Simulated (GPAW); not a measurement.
# Zr L₃-edge XANES of Zr on a B site (antisite) in ZrB, part 2 of 3

Aim: near-edge spectra at the defect, next to it and farther off in Zr on a B site (antisite) in ZrB.

GPAW 26.7.0; X-ray absorption from dipole matrix elements to empty bands, plane-wave PAW PBE.

So far. Step 3 (Ground state of the crystal): The mesh shows no gap, so the system is treated as a metal and the core electron is put at the Fermi level (neutral cell).

### 5. Spectrum with XCH, Zr atom 9

The holes are 6.6 Å apart. In GPAW the data set carries the hole's charge, so charge=0 means a charged cell and charge=-1 a neutral one. The excited electron is kept in the cell, where it fills the lowest empty states and screens the hole. After the field has converged, empty bands are computed with the density fixed and the dipole matrix elements are summed.

The absorber has 6 Zr at 2.45 Å (octahedral; the defect atom itself).

File xas.py:

```python
import numpy as np
from ase import Atoms
from ase.parallel import parprint, paropen
from gpaw import GPAW, PW, FermiDirac, Mixer, MixerDif, setup_paths
from gpaw.test import gen
setup_paths.insert(0, '.')
gen('Zr', name='fch2p', xcname='PBE', corehole=(2, 1, 1), write_xml=True)
from gpaw.mpi import world
world.barrier()

atoms = Atoms('Zr9B7',
    cell=[[0, 4.65, 4.65],
     [4.65, 0, 4.65],
     [4.65, 4.65, 0]],
    scaled_positions=[[0, 0, 0],
     [0.9862076, 0.9862076, 0.5137924],
     [0.9862076, 0.5137924, 0.9862076],
     [0.5137924, 0.9862076, 0.9862076],
     [0.9862076, 0.5137924, 0.5137924],
     [0.5137924, 0.9862076, 0.5137924],
     [0.5137924, 0.5137924, 0.9862076],
     [0.5, 0.5, 0.5],
     [0.25, 0.25, 0.25],
     [0.25, 0.25, 0.75],
     [0.25, 0.75, 0.25],
     [0.75, 0.25, 0.25],
     [0.25, 0.75, 0.75],
     [0.75, 0.25, 0.75],
     [0.75, 0.75, 0.25],
     [0.75, 0.75, 0.75]],
    magmoms=[0.0, 0.0, 0.0, 0.0, 0.0, 0.0, 0.0, 0.0, 0.5, 0.0, 0.0, 0.0, 0.0, 0.0, 0.0, 0.0],
    pbc=True)
atoms.calc = calc = GPAW(legacy_gpaw=True, mode=PW(400, force_complex_dtype=True), xc='PBE', setups={8: 'fch2p'},
    kpts={'size': (4, 4, 4), 'gamma': True}, occupations=FermiDirac(0.1),
    charge=-1, mixer=MixerDif(0.05, 8, 50), maxiter=150,
    convergence={'density': 0.0001, 'eigenstates': 1e-6}, txt='scf.txt')
energy = atoms.get_potential_energy() + calc.get_reference_energy()
ef = calc.get_fermi_level()
out = dict(energy=energy, fermi=ef, forces=atoms.get_forces().tolist(), magmoms=atoms.get_magnetic_moments().tolist())
parprint(f'all-electron energy {energy:.4f} eV, Fermi level {ef:.4f} eV')
ev = np.array([[calc.get_eigenvalues(k, s) for k in range(len(calc.get_ibz_k_points()))] for s in range(calc.get_number_of_spins())])
out['homo'], out['lumo'], out['counts'] = ev[ev < ef].max(), ev[ev > ef].min(), sorted(set((ev < ef).sum((0, 2)).tolist()))
out['filled'] = (ev[:, 0] < ef).sum(1).tolist()

from ase.units import Ha
from gpaw.xas import dipole_matrix_elements
nb = int(calc.get_number_of_electrons() / 2) + 141
top, nb = nb, nb + 8 + nb // 12
nscf = calc.fixed_density(kpts={'size': (5, 5, 5), 'gamma': True}, nbands=nb,
    convergence={'bands': top, 'eigenstates': 5e-3}, maxiter=60, txt='nscf.txt')
cell = atoms.cell.array
ops = [cell.T @ U.T @ np.linalg.inv(cell.T) for U in nscf.wfs.kd.symmetry.op_scc]
E = np.arange(-6, 28, 0.1)
fwhm = np.interp(E, [4, 25], [1.57, 3.5])
Y, X, zero, highest = 0, 0, 1e9, 1e9
for spin in range(nscf.get_number_of_spins()):
    wfs = nscf.wfs
    mine = wfs.bd.get_slice()  # this rank's bands
    A = dipole_matrix_elements(wfs.setups[8])
    eps = np.zeros((wfs.kd.nibzkpts, nb))
    d = np.zeros((3, A.shape[1], wfs.kd.nibzkpts, nb), complex)
    for kpt in wfs.kpt_u:
        if kpt.s == spin and 8 in kpt.P_ani:
            eps[kpt.k, mine] = kpt.eps_n * Ha
            d[:, :, kpt.k, mine] = (kpt.weight * wfs.nspins / 2) ** 0.5 * np.inner(A, kpt.P_ani[8])
    world.sum(eps)
    world.sum(d)
    T = np.einsum('amkn,bmkn->abkn', d, d.conj()).real
    T = sum(np.einsum('ai,ijkn,bj->abkn', R, T, R) for R in ops) / len(ops)
    empty = eps > ef
    zero, highest = min(zero, eps[empty].min()), min(highest, eps[:, top - 1].min())
    lines = [(eps, T, empty)] if spin == 0 else lines + [(eps, T, empty)]
for eps, T, empty in lines:
    f = np.einsum('aakn->akn', T).reshape(3, -1)
    x = eps.ravel() - zero
    w = np.interp(x, E, fwhm) / 2.35482
    g = np.exp(-0.5 * ((E[:, None] - x) / w) ** 2) / (w * (2 * np.pi) ** 0.5)
    Y = Y + (f * empty.ravel()) @ g.T
    X = X + (f * ~empty.ravel()) @ g.T
out.update(E=E.round(2).tolist(), xas=Y.tolist(), xes=X.tolist(), zero=zero, valid=highest - zero, nk=len(eps), nb=nb)
for i in range(0, len(E), 10):
    parprint(f'{E[i]:7.2f}', *(f'{v:10.3e}' for v in Y[:, i]))
import json
with paropen('out.json', 'w') as f:
    json.dump(out, f)
```

Started as:

```sh
OMP_NUM_THREADS=1 mpirun -n 4 gpaw python xas.py
```

Numbers of over 12 decimals in the logs are rounded to 6 here.

Log:

```text
Input parameters:
  charge: -1
  convergence: {density: 0.0001,
                eigenstates: 1e-06}
  kpts: {gamma: True,
         size: (4, 4, 4)}
  maxiter: 150
  mixer: {backend: pulay,
          beta: 0.05,
          method: difference,
          nmaxold: 8,
          weight: 50}
  mode: {ecut: 400.0,
         force_complex_dtype: True,
         name: pw}
  occupations: {fixmagmom: False,
                name: fermi-dirac,
                width: 0.1}
  setups: {8: fch2p}
  xc: PBE

Initialize ...

[... PAW data sets ...]

Reference energy: -883476.414144  # eV

Spin-polarized calculation.
Initial magnetic moment: 0.500000

[... convergence settings ...]
Symmetries present (total): 24
  [... symmetry matrices ...]

64 k-points: 4 x 4 x 4 Monkhorst-Pack grid + [1/8,1/8,1/8]
8 k-points in the irreducible part of the Brillouin zone
       k-points in crystal coordinates                weights
   0:     0.00000000    0.00000000    0.00000000          1/64
   1:     0.25000000    0.25000000    0.00000000          6/64
   2:     0.25000000    0.25000000    0.25000000          8/64
   3:     0.50000000    0.25000000   -0.25000000          6/64
   4:     0.50000000    0.25000000    0.25000000         12/64
   5:     0.50000000    0.50000000    0.00000000          3/64
   6:     0.50000000    0.50000000    0.25000000         24/64
   7:     0.50000000    0.50000000    0.50000000          4/64

Wave functions: Plane wave expansion
  Cutoff energy: 400.000 eV
  Number of coefficients (min, max): 3615, 3695
  Pulay-stress correction: 0.000000 eV/Ang^3 (de/decut=0.000000)
  Using FFTW library
  Wavefunction extrapolation:
    Improved wavefunction reuse through dual PAW basis

Occupation numbers: Fermi-Dirac:
  width: 0.1000  # eV

Eigensolver
   Davidson(niter=2)

Densities:
  Coarse grid: 32*32*32 grid
  Fine grid: 64*64*64 grid
  Total Charge: 0.000000

Density mixing:
  Method: difference
  Backend: pulay
  Linear mixing parameter: 0.05
  old densities: 8
  Width of damping distribution: 1.1
  Damping of long wavelength oscillations: 50

[... Hamiltonian set-up ...]
Number of atoms: 16
Number of atomic orbitals: 145
Number of bands in calculation: 83
Number of valence electrons: 130
Bands to converge: occupied

... initialized

Initializing position-dependent things.

Density initialized from atomic densities
Creating initial wave functions:
  83 bands from LCAO basis set

                            Zr
                              Zr

                       Zr   B     Zr
                     B     Zr
                       B    Zr

                B    Zr    B
                    B

                     B
              Zr

       Zr

Atomic positions and initial magnetic moments

Positions:
   0 Zr     0.000000    0.000000    0.000000    ( 0.0000,  0.0000,  0.0000)
   1 Zr     6.975000    6.975000    9.171731    ( 0.0000,  0.0000,  0.0000)
   2 Zr     6.975000    9.171731    6.975000    ( 0.0000,  0.0000,  0.0000)
   3 Zr     9.171731    6.975000    6.975000    ( 0.0000,  0.0000,  0.0000)
   4 Zr     4.778269    6.975000    6.975000    ( 0.0000,  0.0000,  0.0000)
   5 Zr     6.975000    4.778269    6.975000    ( 0.0000,  0.0000,  0.0000)
   6 Zr     6.975000    6.975000    4.778269    ( 0.0000,  0.0000,  0.0000)
[...]
13 B      4.650000    6.975000    4.650000    ( 0.0000,  0.0000,  0.0000)
  14 B      4.650000    4.650000    6.975000    ( 0.0000,  0.0000,  0.0000)
  15 B      6.975000    6.975000    6.975000    ( 0.0000,  0.0000,  0.0000)

Unit cell:
           periodic     x           y           z      points  spacing
  1. axis:    yes    0.000000    4.650000    4.650000    32     0.1678
  2. axis:    yes    4.650000    0.000000    4.650000    32     0.1678
  3. axis:    yes    4.650000    4.650000    0.000000    32     0.1678

  Lengths:   6.576093   6.576093   6.576093
[...]
0 Zr ( 0.000000,  0.000000, -0.000701)
   1 Zr ( 0.000000,  0.000000, -0.006651)
   2 Zr ( 0.000000,  0.000000, -0.006651)
   3 Zr ( 0.000000,  0.000000, -0.006651)
   4 Zr ( 0.000000,  0.000000, -0.006651)
   5 Zr ( 0.000000,  0.000000, -0.006651)
   6 Zr ( 0.000000,  0.000000, -0.006651)
   7 Zr ( 0.000000,  0.000000, -0.000701)
   8 Zr ( 0.000000,  0.000000, -0.131576)
   9 B  ( 0.000000,  0.000000,  0.000078)
  10 B  ( 0.000000,  0.000000,  0.000078)
  11 B  ( 0.000000,  0.000000,  0.000078)
  12 B  ( 0.000000,  0.000000,  0.000078)
  13 B  ( 0.000000,  0.000000,  0.000078)
  14 B  ( 0.000000,  0.000000,  0.000078)
  15 B  ( 0.000000,  0.000000, -0.002385)

Energy contributions relative to reference atoms: (reference = -883476.414144)

Kinetic:       +279.824052
Potential:     -232.208150
External:        +0.000000
XC:            -173.467689
Entropy (-ST):   -0.316170
Local:           +1.933102
SIC:             +0.000000
--------------------------
Free energy:   -124.234855
Extrapolated:  -124.076770

Spin contamination: 0.141598 electrons
Showing only first 2 kpts
                      Up                     Down
 Kpt  Band  Eigenvalues  Occupancy  Eigenvalues  Occupancy
  0    63     11.91490    0.01404     11.88280    0.01925
  0    64     11.91490    0.01404     11.88280    0.01925
  0    65     11.91490    0.01404     11.88280    0.01925
  0    66     12.44352    0.00007     12.38162    0.00013

  1    63     11.48715    0.50645     11.48704    0.50672
  1    64     11.57445    0.30003     11.55791    0.33586
  1    65     11.89241    0.01752     11.80681    0.04028
  1    66     11.98374    0.00710     11.95433    0.00951

Fermi level: 11.48973

No gap
No difference between direct/indirect transitions

Forces in eV/Ang:
  0 Zr    0.00000    0.00000    0.00000
  1 Zr    0.00000    0.00000    0.58249
  2 Zr   -0.00000    0.58249   -0.00000
  3 Zr    0.58249   -0.00000    0.00000
  4 Zr   -0.58249   -0.00000   -0.00000
  5 Zr   -0.00000   -0.58249    0.00000
  6 Zr   -0.00000    0.00000   -0.58249
[...]
13 B     0.00000    0.00000    0.00000
 14 B     0.00000    0.00000    0.00000
 15 B    -0.00000    0.00000   -0.00000
Scalar-relativistic atomic PBE calculation for Zr (Zirconium, Z=40)
Core hole in 2p state (2p occupation: 5.0)
750 radial gridpoints.
|------------------------------------------------|
|------------------------------------------------|
[... the atom generator's iteration count ...]

Energy contributions:
-------------------------
Kinetic:    +3613.302408
XC:          -109.827760
Potential:  -7018.231933
-------------------------
Total:      -3514.757286

state      eigenvalue         ekin         rmax
-----------------------------------------------
1s^2.0 :  -660.291809   831.940979        0.024
2s^2.0 :   -94.128116   169.777823        0.136
2p^5.0 :   -84.736872   163.903555        0.109
3s^2.0 :   -16.209396    44.781389        0.402
3p^6.0 :   -13.040828    41.600446        0.394
3d^10.0:    -7.804118    37.133232        0.335
4s^2.0 :    -2.561852     9.890057        1.043
4p^6.0 :    -1.711222     8.064984        1.126
4d^2.0 :    -0.520393     4.289153        1.409
5s^2.0 :    -0.422467     1.550465        2.810
5p^0.0 :    -0.268081     1.039057        3.382
-----------------------------------------------
(units: Bohr and Hartree)

Generating PAW setup
Kinetic energy of the core from tauc = 3596.650025
Cutoffs:
rc(s)=2.500
rc(p)=2.520
rc(d)=2.350
rc(vbar)=2.400
rc(comp)=2.370
rc(nct)=2.520

Kinetic energy of the core states: 3533.453156
Charge: 1.0
Core electrons: 27.0
Valence electrons: 12.0
Pseudo-core charge: 0.000500
Shape function alpha=1.780
Pseudo-electron charge 6.333095
state    eigenvalue         norm
--------------------------------
4s(2) :    -2.561852     0.462666
5s(2) :    -0.422467     0.974861
4p(6) :    -1.711222     0.348965
5p(0) :    -0.268081     0.964401
4d(2) :    -0.520393     0.681877
*d    :     0.479607
--------------------------------

Diagonalizing with gridspacing h=0.050

state   all-electron     PAW
-------------------------------
4s:      -2.561852    -2.562342
4p:      -1.711222    -1.711912
4d:      -0.520393    -0.521026
*f:                   -0.034604
-------------------------------
all-electron energy -883600.4909 eV, Fermi level 11.4897 eV
  -6.00  6.732e-24  6.732e-24  6.732e-24
  -5.00  1.898e-18  1.898e-18  1.898e-18
  -4.00  5.784e-14  5.784e-14  5.784e-14
  -3.00  1.962e-10  1.962e-10  1.962e-10
  -2.00  7.950e-08  7.950e-08  7.950e-08
  -1.00  4.414e-06  4.414e-06  4.414e-06
  -0.00  4.006e-05  4.006e-05  4.006e-05
[...]
25.00  1.534e-05  1.534e-05  1.534e-05
  26.00  1.447e-05  1.447e-05  1.447e-05
  27.00  1.465e-05  1.465e-05  1.465e-05
[key lines of the parts left out:]
Converged after 18 iterations.
Dipole moment: (10.923664, 10.923664, 10.923664) |e|*Ang
```

Elapsed: 3.2 min, on 4 MPI ranks of Arm Neoverse V1, shared host; peak memory 0.56 GiB.

The Zr L₃ spectrum, Zr atom 9, excited-electron core hole (neutral cell) (energy from the lowest empty level; intensity scaled to a mean of 1 over the first 20 eV):

| E (eV) | intensity |
| --- | --- |
| -2.0 | 0.00 |
| -1.4 | 0.03 |
| -0.8 | 0.23 |
| -0.2 | 0.87 |
| 0.4 | 1.80 |
| 1.0 | 2.36 |
| 1.6 | 2.45 |
| 2.2 | 2.32 |
| 2.8 | 1.83 |
| 3.4 | 1.14 |
| 4.0 | 0.71 |
| 4.6 | 0.72 |
| 5.2 | 1.00 |
| 5.8 | 1.21 |
| 6.4 | 1.20 |
| 7.0 | 1.08 |
| 7.6 | 0.92 |
| 8.2 | 0.71 |
| 8.8 | 0.51 |
| 9.4 | 0.45 |
| 10.0 | 0.54 |
| 10.6 | 0.68 |
| 11.2 | 0.78 |
| 11.8 | 0.77 |
| 12.4 | 0.70 |
| 13.0 | 0.63 |
| 13.6 | 0.59 |
| 14.2 | 0.61 |
| 14.8 | 0.70 |
| 15.4 | 0.80 |
| 16.0 | 0.89 |
| 16.6 | 0.93 |
| 17.2 | 0.91 |
| 17.8 | 0.86 |
| 18.4 | 0.79 |
| 19.0 | 0.73 |
| 19.6 | 0.70 |
| 20.2 | 0.68 |
| 20.8 | 0.67 |
| 21.4 | 0.66 |
| 22.0 | 0.64 |
| 22.6 | 0.61 |
| 23.2 | 0.57 |
| 23.8 | 0.52 |
| 24.4 | 0.48 |
| 25.0 | 0.45 |
| 25.6 | 0.43 |
| 26.2 | 0.42 |
| 26.8 | 0.43 |
| 27.4 | 0.44 |

Main maxima below 27 eV (height): 1.6 eV (2.45), 6.0 eV (1.23), 11.4 eV (0.79) and 16.8 eV (0.93). At an L edge the dipole rule selects empty d (and weakly s) states on the absorber, and the strong line at the onset measures the empty part of its d band.

The energy difference (zero at 2237 eV) isn't read as a photon energy: for so heavy an absorber the terms left out (core spin–orbit splitting, the hole's spin, the functional's error) amount to tens of eV or more.

### 6. Cell without a hole, the energy reference

The absorbing element, whose data set is made anew, changes for the next run, so it gets a reference energy of its own.

File scf.py:

```python
import numpy as np
from ase import Atoms
from ase.parallel import parprint, paropen
from gpaw import GPAW, PW, FermiDirac, Mixer, MixerDif, setup_paths
from gpaw.test import gen
setup_paths.insert(0, '.')
gen('B', name='nch1s', xcname='PBE', corehole=(1, 0, 0), write_xml=True)
from gpaw.mpi import world
world.barrier()

atoms = Atoms('Zr9B7',
    cell=[[0, 4.65, 4.65],
     [4.65, 0, 4.65],
     [4.65, 4.65, 0]],
    scaled_positions=[[0, 0, 0],
     [0.9862076, 0.9862076, 0.5137924],
     [0.9862076, 0.5137924, 0.9862076],
     [0.5137924, 0.9862076, 0.9862076],
     [0.9862076, 0.5137924, 0.5137924],
     [0.5137924, 0.9862076, 0.5137924],
     [0.5137924, 0.5137924, 0.9862076],
     [0.5, 0.5, 0.5],
     [0.25, 0.25, 0.25],
     [0.25, 0.25, 0.75],
     [0.25, 0.75, 0.25],
     [0.75, 0.25, 0.25],
     [0.25, 0.75, 0.75],
     [0.75, 0.25, 0.75],
     [0.75, 0.75, 0.25],
     [0.75, 0.75, 0.75]],
    magmoms=[0.0, 0.0, 0.0, 0.0, 0.0, 0.0, 0.0, 0.0, 0.5, 0.0, 0.0, 0.0, 0.0, 0.0, 0.0, 0.0],
    pbc=True)
atoms.calc = calc = GPAW(legacy_gpaw=True, mode=PW(400, force_complex_dtype=True), xc='PBE', setups={9: 'nch1s'},
    kpts={'size': (4, 4, 4), 'gamma': True}, occupations=FermiDirac(0.1),
    charge=0, mixer=MixerDif(0.05, 8, 50), maxiter=150,
    convergence={'density': 0.0001, 'eigenstates': 1e-6}, txt='scf.txt')
energy = atoms.get_potential_energy() + calc.get_reference_energy()
ef = calc.get_fermi_level()
out = dict(energy=energy, fermi=ef, forces=atoms.get_forces().tolist(), magmoms=atoms.get_magnetic_moments().tolist())
parprint(f'all-electron energy {energy:.4f} eV, Fermi level {ef:.4f} eV')
ev = np.array([[calc.get_eigenvalues(k, s) for k in range(len(calc.get_ibz_k_points()))] for s in range(calc.get_number_of_spins())])
out['homo'], out['lumo'], out['counts'] = ev[ev < ef].max(), ev[ev > ef].min(), sorted(set((ev < ef).sum((0, 2)).tolist()))
out['filled'] = (ev[:, 0] < ef).sum(1).tolist()
import json
with paropen('out.json', 'w') as f:
    json.dump(out, f)
```

Started as:

```sh
OMP_NUM_THREADS=1 mpirun -n 4 gpaw python scf.py
```

Log:

```text
Input parameters:
  convergence: {density: 0.0001,
                eigenstates: 1e-06}
  kpts: {gamma: True,
         size: (4, 4, 4)}
  maxiter: 150
  mixer: {backend: pulay,
          beta: 0.05,
          method: difference,
          nmaxold: 8,
          weight: 50}
  mode: {ecut: 400.0,
         force_complex_dtype: True,
         name: pw}
  occupations: {fixmagmom: False,
                name: fermi-dirac,
[...]
2s(2) :    -0.347030     1.005232
*s    :     0.652970
2p(1) :    -0.132526     0.982729
*p    :     0.867474
*d    :     0.000000
--------------------------------

Diagonalizing with gridspacing h=0.050

state   all-electron     PAW
-------------------------------
2s:      -0.347030    -0.347449
2p:      -0.132526    -0.132867
*d:                    0.040435
*f:                    0.071313
-------------------------------
all-electron energy -885837.7316 eV, Fermi level 11.6197 eV
[key lines of the parts left out:]
Converged after 29 iterations.
Dipole moment: (10.580746, 10.580746, 10.580768) |e|*Ang
Free energy:   -109.301671
Fermi level: 11.61973
```

Run time: 3.4 min. Hardware: 4 MPI ranks; peak memory 0.57 GiB; 13 min of CPU time.

Reference energy: -885837.732 eV with the cores included.

(Part 2 of 3 ends here.)

[Banner, clock and machine lines of the logs are left out without a mark of their own.]

[Logs are printed without paths, hosts, clocks, repeated set-up lines and the standing remarks that a program may print on its own settings, such as how far it seeks lower states.]

[Hosts, paths, dates, database ids (printed as entryN), source tags and the programs' standing remarks are cut or masked in the printed files.]

[Lists of maxima count a maximum above −3 eV only where it reaches 4 % of the highest in the window and stands out from its surroundings by 2 % of it (1.5 % where it reaches 55 %); shoulders and weaker maxima are passed over, and of the rest the first, up to two pre-edge ones and the few strongest are named.]
